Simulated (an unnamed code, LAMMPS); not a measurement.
# Relaxing amorphous 29Ga2O3-71GeO2 (mol %) (86 atoms)

Aim: bring amorphous 29Ga2O3-71GeO2 (mol %) (86 atoms) to a nearby minimum of the energy and see what moves.

Main program and level: unnamed code; Kohn-Sham DFT, PBE, PAW (set soft_2), plane waves.

This is a report of a sequence of runs, with most program output left out.

## 1. Set-up

The cell holds 86 atoms: 14 Ga, 17 Ge and 55 O. Cell: a = 10.944 Å, b = 10.944 Å, c = 10.944 Å, α = 90.0°, β = 90.0°, γ = 90.0°. 86 atoms (14 Fe, 17 Ge, 55 O) placed at random at 3.74 g/cm³, melted at 5000 K for 10 ps at fixed volume with the Morse and Coulomb pair potential with partial charges (Pedone, Malavasi, Menziani, Cormack and Segre, J. Phys. Chem. B 110, 11780 (2006)). Quenched from 5000 K to 300 K at 100 K/ps and fixed volume, held 5 ps, then minimised at fixed cell. Then Fe was replaced by Ga and the cell scaled by 1.006 (the potential has no terms for the new elements, so the cell is a start for a DFT relaxation).

Limits known from the start: The quench rate of 100 K/ps is many orders above laboratory rates, so the cell is likely richer in defects and strain than a real sample. The network of bonds at the start is that of the classical potential that made the cell. The Brillouin zone is sampled at Γ only, in a cell whose shortest periodic width is 11 Å.

## 2. The classical run that made the cell

A classical potential makes the cell.

This step: classical MD, Morse and Coulomb pair potential with partial charges (Pedone, Malavasi, Menziani, Cormack and Segre, J. Phys. Chem. B 110, 11780 (2006)) (LAMMPS 22 Jul 2025 - Update 4).

Contents of in.lmp:

```
# melt-quench of Fe14Ge17O55
units metal
atom_style charge
boundary p p p
region box block 0 10.8786 0 10.8786 0 10.8786
create_box 3 box
mass 1 55.8450   # Fe
mass 2 72.6300   # Ge
mass 3 15.9990   # O
create_atoms 1 random 14 207841 NULL overlap 1.5 maxtry 2000
create_atoms 2 random 17 207848 NULL overlap 1.5 maxtry 2000
create_atoms 3 random 55 207855 NULL overlap 1.5 maxtry 2000
pair_style hybrid/overlay pedone 5.5 coul/long 8.0
pair_coeff * * coul/long
pair_coeff 1 3 pedone 0.418981 1.620376 2.382183 2   # Fe-O
pair_coeff 2 3 pedone 0.158118 2.294230 2.261313 5   # Ge-O
pair_coeff 3 3 pedone 0.042395 1.379316 3.618701 22   # O-O
set type 1 charge 1.8
set type 2 charge 2.4
set type 3 charge -1.2
kspace_style pppm 1.0e-4
neigh_modify delay 0 every 1 check yes
thermo_style custom step time temp pe press density
thermo_modify norm yes
timestep 0.002
thermo 100
min_style cg
minimize 1e-4 1e-4 200 2000
reset_timestep 0
velocity all create 5000 207842 mom yes dist gaussian
fix lim all nve/limit 0.05
fix lan all langevin 5000 5000 0.2 207843 zero yes
thermo 500
run 1000 post no
# [... 10 lines left out ...]
thermo 1250
fix md all nvt temp 300 300 0.2
run 2500 post no
unfix md
thermo 100
min_style cg
minimize 0 1e-3 2000 20000
write_dump all custom glass.dump id type xs ys zs modify sort id
```

Command:

```console
lmp -in in.lmp -log none -nocite
```

## 3. Single point at the start

The forces at the start show how far the geometry lies from a minimum of this functional.

Contents of input.yaml:

```yaml
crystal:
  lattice:
    - [10.94387, 0.0, 0.0]
    - [0.0, 10.94387, 0.0]
    - [0.0, 0.0, 10.94387]
  atoms:
    - { symbol: Ga, position: [0.18868, 0.74549, 0.05987] }
    - { symbol: Ga, position: [0.53436, 0.02723, 0.26251] }
    - { symbol: Ga, position: [0.57848, 0.07561, 0.9934] }
    - { symbol: Ga, position: [0.1995, 0.24942, 0.76576] }
    - { symbol: Ga, position: [0.7577, 0.72455, 0.64469] }
    - { symbol: Ga, position: [0.40902, 0.57287, 0.16175] }
    - { symbol: Ga, position: [0.44378, 0.04058, 0.71281] }
    - { symbol: Ga, position: [0.53354, 0.32983, 0.10483] }
[... 74 atom lines left out ...]
    - { symbol: O, position: [0.60006, 0.94261, 0.11527] }
    - { symbol: O, position: [0.44993, 0.41688, 0.25173] }
    - { symbol: O, position: [0.34428, 0.26958, 0.43459] }
    - { symbol: O, position: [0.45111, 0.45567, 0.00841] }
kpoints:
  mp_grid: { grid: [1, 1, 1] }
hamiltonian:
  xc: pbe
scf:
  occupations: { method: fixed }
output:
  forces: true
```

Command:

```console
dft run input.yaml --threads 4 --pin off --max-ram 8192MiB --backend cpu --events-out ev --progress --plain --runs-dir out
```

Wall time 6.8 s (4 threads of Intel Xeon 6975P-C (Granite Rapids), shared host); peak memory 2 GiB.

Numbers from this run:

| Property | Result |
| --- | --- |
| free energy | -157175.0919 eV |
| free energy per atom | -1827.6173 eV/atom |
| SCF cycles | 9 |
| r.m.s. force component | 0.9228 eV/Å |
| longest force | 3.064 eV/Å |
| Fermi energy | 3.84 eV |

The r.m.s. force component of 0.92 eV/Å sets the starting point.

Neighbours are counted within 2.12 Å (O-Ge), 2.43 Å (O-Ga).

Length of the force by element and coordination:

```csv
element,coordination,atoms,mean length of the force (eV/Å),spread,least,most
Ga,all,14,1.10,0.387,0.583,1.93
Ga,4,5,1.16,0.354,0.636,1.66
Ga,5,8,1.01,0.390,0.583,1.93
Ga,6,1,1.51,0,1.51,1.51
Ge,all,17,1.13,0.481,0.381,2.08
O,all,55,1.68,0.606,0.302,3.06
O,2,31,1.52,0.609,0.302,2.59
O,3,24,1.88,0.539,0.843,3.06
```

## 4. Relaxation

The atoms are relaxed in the fixed cell, aiming at the force tolerance of the input.

Edit input.yaml of step 3 so:

```diff
@@ -15 +15,4 @@
   forces: true
+relax:
+  f_tol: 0.05
+  max_steps: 120
```

Elapsed: 2.1 min, on 4 threads; peak memory 2 GiB.

Relaxation path:

| step | energy less that of the first step (eV) | largest force component (eV/Å) |
| --- | --- | --- |
| 1 | 0.0000 | 2.5054 |
| 2 | -4.0014 | 1.3972 |
| 3 | -5.7236 | 0.7264 |
| 4 | -6.2539 | 0.2948 |
| 5 | -6.4929 | 0.2235 |
| 6 | -6.5626 | 0.9198 |
| 7 | -6.7776 | 0.2300 |
| 8 | -6.8213 | 0.6464 |
| 9 | -7.0001 | 0.2553 |
| 10 | -7.1185 | 0.2270 |
| 11 | -7.2012 | 0.3592 |
| 12 | -7.2709 | 0.1151 |
| 13 | -7.3163 | 0.1958 |
| 14 | -7.3340 | 0.2802 |
| 15 | -7.3549 | 0.3553 |
| 16 | -7.3820 | 0.1595 |
| 17 | -7.3399 | 0.3066 |
| 18 | -7.3938 | 0.1067 |
| 19 | -7.3971 | 0.0763 |
| 20 | -7.4031 | 0.0519 |
| 21 | -7.4034 | 0.0377 |

Relaxation step 17 was tried and not accepted.

The atoms that moved most (Å):

```csv
atom,dx,dy,dz,length
O85,-0.445,0.950,0.494,1.160
O33,0.082,1.101,-0.354,1.160
O34,-0.533,0.757,0.555,1.079
O80,-0.014,-0.420,-0.772,0.879
O44,-0.404,-0.542,0.536,0.863
O55,-0.227,0.649,-0.442,0.817
Ga14,-0.359,0.711,-0.083,0.800
Ge19,0.587,-0.482,-0.128,0.771
```

The relaxation changed the energy by -86.1 meV/atom, and atoms moved by 0.47 Å r.m.s., 1.2 Å at most.

## 5. Structure statistics after relaxation

Bonds before and after, by the cutoffs listed below:

```
pair  bonds before  bonds after  mean before (Å)  mean after (Å)  spread before (Å)  spread after (Å)
O-Ge            68           69            1.747           1.802              0.034             0.059
O-Ga            66           63            2.016           1.956              0.125             0.117
```

Density 3.92 g/cm³, 15.24 Å³ an atom.

g(r), total and by pair (bins of 0.2 Å):

```csv
r (Å),total,O-O,O-Ge,O-Ga,Ge-Ge,Ge-Ga,Ga-Ga
1.70,1.95,0.00,7.55,0.21,0.00,0.00,0.00
1.90,2.75,0.00,4.21,8.10,0.00,0.00,0.00
2.10,0.57,0.00,0.14,2.57,0.00,0.00,0.00
2.30,0.06,0.00,0.00,0.27,0.00,0.00,0.00
2.50,0.25,0.43,0.18,0.12,0.00,0.00,0.00
2.70,0.74,1.63,0.07,0.28,0.00,0.00,0.00
2.90,1.71,3.84,0.07,0.24,0.00,0.00,3.02
3.10,1.27,2.00,0.23,0.62,1.11,2.47,2.20
3.30,1.11,1.02,0.46,0.44,4.25,4.22,1.91
3.50,0.84,0.79,0.59,0.54,0.60,2.71,2.16
3.70,0.81,0.38,1.35,1.00,0.27,1.14,0.79
3.90,0.99,0.61,1.50,1.55,0.47,0.00,0.72
4.10,0.95,0.72,1.10,1.41,0.42,0.77,0.64
4.30,1.09,0.74,1.84,1.10,0.60,0.71,0.85
4.50,1.23,0.75,1.58,2.10,1.07,0.54,0.27
4.70,1.08,0.82,1.18,1.59,0.98,0.80,0.95
4.90,1.02,1.11,0.88,0.96,1.66,1.00,0.45
5.10,0.88,0.99,0.84,0.63,0.97,0.94,1.03
5.30,1.07,1.52,0.58,0.60,1.17,1.48,1.31
```

Bonds by pair of elements; cutoffs follow the first minimum of g(r), held within bounds set by covalent radii, and pairs that aren't listed don't count as bonded:

```csv
pair A-B,cutoff (Å),bonds,mean length (Å),spread (Å),shortest (Å),B about A,A about B
O-Ge,2.27,69,1.80,0.059,1.73,1.25,4.06
O-Ga,2.5,63,1.96,0.117,1.78,1.15,4.5
```

How many atoms have how many bonded neighbours:

```csv
element,mean,2,3,4,5
Ga,4.5,0,0,7,7
Ge,4.06,0,0,16,1
O,2.4,33,22,0,0
```

Bond angles (no mean is given where the spread exceeds 20°):

| angle | count | mean (°) | spread (°) |
| --- | --- | --- | --- |
| O-Ga-O | 112 | - | - |
| O-Ge-O | 106 | 109 | 9.8 |
| Ga-O-Ge | 53 | 125 | 13.2 |
| Ga-O-Ga | 27 | 113 | 18.5 |
| Ge-O-Ge | 19 | 135 | 11.3 |

Oxygen atoms by the number of network formers (Si, P, Ge, B, Al, As, Ga) bound to them:

| network formers bound to O | O atoms | per cent |
| --- | --- | --- |
| 0 | 0 | 0 |
| 1 | 0 | 0 |
| 2 | 33 | 60 |
| 3 | 22 | 40 |

Network units: each former by its oxygen neighbours and how many of them bridge to another former:

| former | O neighbours | bridging O | atoms |
| --- | --- | --- | --- |
| Ge | 4 | 4 | 16 |
| Ge | 5 | 5 | 1 |
| Ga | 4 | 4 | 7 |
| Ga | 5 | 5 | 7 |

Bond length by coordination (bonds to H left out):

| element | coordination | atoms | mean bond length (Å) |
| --- | --- | --- | --- |
| Ga | 4 | 7 | 1.91 |
| Ga | 5 | 7 | 2.00 |
| Ge | 4 | 16 | 1.79 |
| Ge | 5 | 1 | 1.90 |
| O | 2 | 33 | 1.80 |
| O | 3 | 22 | 1.95 |

Rings of the network by King's shortest-path rule, up to 12 atoms, one path for each pair of neighbours; H, halogens, alkali and alkaline-earth atoms are left out, and the last column divides by all other atoms, bonded or not:

```csv
ring size (atoms),rings,per network atom
4,7,0.081
6,16,0.186
8,33,0.384
10,35,0.407
12,22,0.256
```

Counting bonds as in the table, 50 % of Ga atoms have 4 and as many 5, 94 % of Ge atoms have 4 and 60 % of O atoms have 2 bonded neighbours. 60 % of the oxygens bridge two formers (Ge and Ga) and 0 % are non-bridging; 40 % join three. The commonest Ge unit has 4 oxygens, 4 of them shared with other formers (16 of 17 atoms). Rings of 10 atoms are the most common (31 % of those counted); sizes run from 4 to 12, where the search stops.

## 6. Single point at the relaxed geometry

The electronic structure is read at the final geometry, in a run of its own.

Contents of input.yaml:

```yaml
crystal:
  lattice:
    - [10.94387, 0.0, 0.0]
    - [0.0, 10.94387, 0.0]
    - [0.0, 0.0, 10.94387]
  atoms:
    - { symbol: Ga, position: [0.22114, 0.70701, 0.04395] }
    - { symbol: Ga, position: [0.52709, 0.0189, 0.2732] }
    - { symbol: Ga, position: [0.56778, 0.06427, 0.00829] }
    - { symbol: Ga, position: [0.21306, 0.23035, 0.80264] }
    - { symbol: Ga, position: [0.77377, 0.70938, 0.63298] }
    - { symbol: Ga, position: [0.44559, 0.56094, 0.1426] }
    - { symbol: Ga, position: [0.4068, 0.02908, 0.68102] }
    - { symbol: Ga, position: [0.54478, 0.30873, 0.12141] }
[... 74 atom lines left out ...]
    - { symbol: O, position: [0.59, 0.93594, 0.12894] }
    - { symbol: O, position: [0.44261, 0.42302, 0.25284] }
    - { symbol: O, position: [0.30359, 0.35637, 0.47975] }
    - { symbol: O, position: [0.49925, 0.43976, 0.02367] }
kpoints:
  mp_grid: { grid: [1, 1, 1] }
hamiltonian:
  xc: pbe
scf:
  occupations: { method: fixed }
output:
  forces: true
  stress: true
  populations: true
  dos:
    method: { smearing: { sigma: 0.1 } }
    de: 0.1
    projected: { site_lists: { Ga: [Ga], Ge: [Ge], O: [O] } }
  eigenvalues: true
  write_density: true
  write_potential: true
  volumetric_format: npy
```

It took 12 s on 4 threads; peak memory 2.1 GiB.

The program notes that the exchange-correlation potential is rough where the density is thin.

Read from the output:

```yaml
free_energy: -157182.4953 eV
free_energy_per_atom: -1827.7034 eV/atom
scf_cycles: 10
pressure: -3.713 GPa
r_m_s_force_component: 0.0106 eV/Å
longest_force: 0.04227 eV/Å
fermi_energy: 3.508 eV
spacing_of_highest_filled_and_lowest_empty_level: 1.486 eV
spilling_of_the_projection: 0.004407
```

Löwdin charges by element and coordination (they lack the spilled electrons, 0.038 e an atom on average):

```csv
element,coordination,atoms,mean charge (e),spread,least,most
Ga,all,14,1.06,0.026,1.03,1.10
Ga,4,7,1.09,0.0187,1.05,1.10
Ga,5,7,1.04,0.0103,1.03,1.06
Ge,all,17,1.56,0.021,1.52,1.61
Ge,4,16,1.56,0.0207,1.52,1.61
Ge,5,1,1.54,0,1.54,1.54
O,all,55,-0.693,0.0226,-0.731,-0.643
O,2,33,-0.708,0.0138,-0.731,-0.680
O,3,22,-0.671,0.0133,-0.698,-0.643
```

Density of states as counts of states in windows of 1 eV (from the Fermi level), total and the larger projections:

| from (eV) | to (eV) | total | O p | Ge p | O s | Ga d |
| --- | --- | --- | --- | --- | --- | --- |
| -18 | -17 | 47.4 | 0.4 | 4.1 | 35.1 | 2.0 |
| -17 | -16 | 34.8 | 0.2 | 3.3 | 26.4 | 1.9 |
| -16 | -14 | 0.0 | 0.0 | 0.0 | 0.0 | 0.0 |
| -14 | -13 | 90.4 | 1.4 | 0.2 | 1.1 | 87.2 |
| -13 | -12 | 49.6 | 0.8 | 0.2 | 1.9 | 46.2 |
| -12 | -10 | 0.0 | 0.0 | 0.0 | 0.0 | 0.0 |
| -10 | -9 | 2.0 | 1.1 | 0.0 | 0.1 | 0.0 |
| -9 | -8 | 11.1 | 6.0 | 0.3 | 0.7 | 0.1 |
| -8 | -7 | 12.0 | 6.8 | 0.5 | 0.8 | 0.1 |
| -7 | -6 | 15.5 | 9.3 | 0.9 | 0.8 | 0.2 |
| -6 | -5 | 25.3 | 17.1 | 2.9 | 0.8 | 0.2 |
| -5 | -4 | 35.0 | 25.7 | 4.8 | 0.7 | 0.3 |
| -4 | -3 | 38.6 | 30.0 | 3.3 | 1.1 | 0.3 |
| -3 | -2 | 50.4 | 42.8 | 2.3 | 1.5 | 0.3 |
| -2 | -1 | 80.7 | 75.5 | 1.2 | 1.0 | 0.4 |
| -1 | 0 | 58.3 | 56.1 | 0.4 | 0.3 | 0.3 |
| 0 | 1 | 1.1 | 1.1 | 0.0 | 0.0 | 0.0 |
| 1 | 2 | 2.0 | 0.4 | 0.0 | 0.4 | 0.0 |
| 2 | 3 | 1.9 | 0.5 | 0.2 | 0.3 | 0.0 |
| 3 | 4 | 11.0 | 3.0 | 0.9 | 1.6 | 0.0 |
| 4 | 5 | 16.8 | 4.5 | 1.4 | 2.0 | 0.0 |

With fixed occupations the program's Fermi level is the highest filled level; weight inside the gap is the broadening of levels at its edges.

Between -25 and -18 eV lie 198 more states.

The levels nearest the highest filled one (over half full), pooled over k-points and spins:

| level less the highest filled one (eV) | occupation |
| --- | --- |
| -0.414 | 2 |
| -0.379 | 2 |
| -0.302 | 2 |
| -0.201 | 2 |
| -0.122 | 2 |
| 0 | 2 |
| 1.49 | 0 |
| 2.91 | 0 |
| 3.13 | 0 |
| 3.53 | 0 |
| 3.57 | 0 |
| 3.71 | 0 |

Mean Löwdin charges: Ga +1.06, Ge +1.56, O -0.69 e (they miss 0.44 % of the electrons, so they add up to more than the cell's charge).

Local excerpt of 16 atoms (numbers count through the whole input) about Ge19, which has 5 bonded neighbours where the commonest count for Ge is 4; x, y, z are measured from there.

| atom | x | y | z | distance (Å) | bonds | Löwdin charge (e) |
| --- | --- | --- | --- | --- | --- | --- |
| Ge19 | 0.00 | 0.00 | 0.00 | 0.00 | 5 | 1.54 |
| O36 | -1.39 | -1.09 | -0.13 | 1.77 | 2 | -0.70 |
| O86 | 1.03 | -0.30 | 1.53 | 1.87 | 3 | -0.68 |
| O46 | 1.32 | -0.74 | -1.13 | 1.88 | 2 | -0.72 |
| O66 | -0.01 | 1.45 | -1.28 | 1.93 | 3 | -0.65 |
| O67 | -0.76 | 1.29 | 1.36 | 2.02 | 3 | -0.67 |
| Ga6 | 0.45 | 1.03 | 2.83 | 3.04 | 4 | 1.09 |
| Ge29 | 1.24 | 1.28 | -2.63 | 3.17 | 4 | 1.55 |
| Ge18 | 2.54 | -2.00 | -0.74 | 3.31 | 4 | 1.56 |
| O45 | 1.76 | 2.82 | 0.34 | 3.34 | 2 | -0.68 |
| Ga4 | -2.10 | -2.59 | -0.89 | 3.45 | 4 | 1.10 |
| Ga8 | 1.53 | -1.73 | 2.60 | 3.48 | 5 | 1.05 |
| O69 | 2.38 | -2.57 | 0.97 | 3.64 | 3 | -0.70 |
| Ga11 | 0.35 | 3.59 | -0.68 | 3.67 | 5 | 1.03 |
| Ga1 | -2.01 | 2.63 | 1.75 | 3.74 | 4 | 1.09 |
| O80 | 2.85 | 1.50 | -1.91 | 3.75 | 2 | -0.70 |

The column of bonds counts only the pairs O-Ge within 2.27 Å, O-Ga within 2.50 Å; other neighbours, such as metal atoms beside each other in a compound, aren't counted, and periodic images can show an atom twice.

## 7. What came out

```
energy change in the relaxation                  : -86.09 meV/atom
r.m.s. displacement                              : 0.4653 Å
largest displacement                             : 1.16 Å
free energy per atom                             : -1827.7034 eV/atom
pressure                                         : -3.713 GPa
r.m.s. force component                           : 0.0106 eV/Å
gap (highest filled to lowest empty level) : 1.486 eV
wall time of the 3 DFT runs                      : 2.4 min
```

**Reading.** Relaxation lowers the energy by 86.1 meV/atom and moves atoms by 0.47 Å r.m.s.; the r.m.s. force component goes from 0.92 to 0.011 eV/Å. By the final cutoffs 7 of 134 bonded pairs parted and 5 joined. First to last step the energy falls by 7.403 eV; the largest move, 1.16 Å, is that of O85, with 1 other atom within 2 % of it. The O-Ga bonds go from 2.016 Å (spread 0.125) to 1.956 Å (spread 0.117), and their number from 66 to 63. Counting bonds as in the table, 50 % of Ga atoms have 4 and as many 5, 94 % of Ge atoms have 4 and 60 % of O atoms have 2 bonded neighbours. 60 % of the oxygens bridge two formers (Ge and Ga) and 0 % are non-bridging; 40 % join three. Filled and empty levels are parted by 1.49 eV (at Γ alone); a semilocal functional tends to put such gaps too low. In a disordered cell it changes from sample to sample, and tail or defect levels can set it.

**Limits.** The starting topology of bonds comes from the classical model; in DFT 7 of its 134 bonded pairs passed out of the cutoffs and 5 came within them. The pressure of -3.7 GPa means that a free cell would contract at this level.

[Logs are printed without paths, hosts, clocks, repeated set-up lines and the standing remarks that a program may print on its own settings, such as how far it seeks lower states.]

[Hosts, paths, dates, database ids (printed as entryN), source tags and the programs' standing remarks are cut or masked in the printed files.]
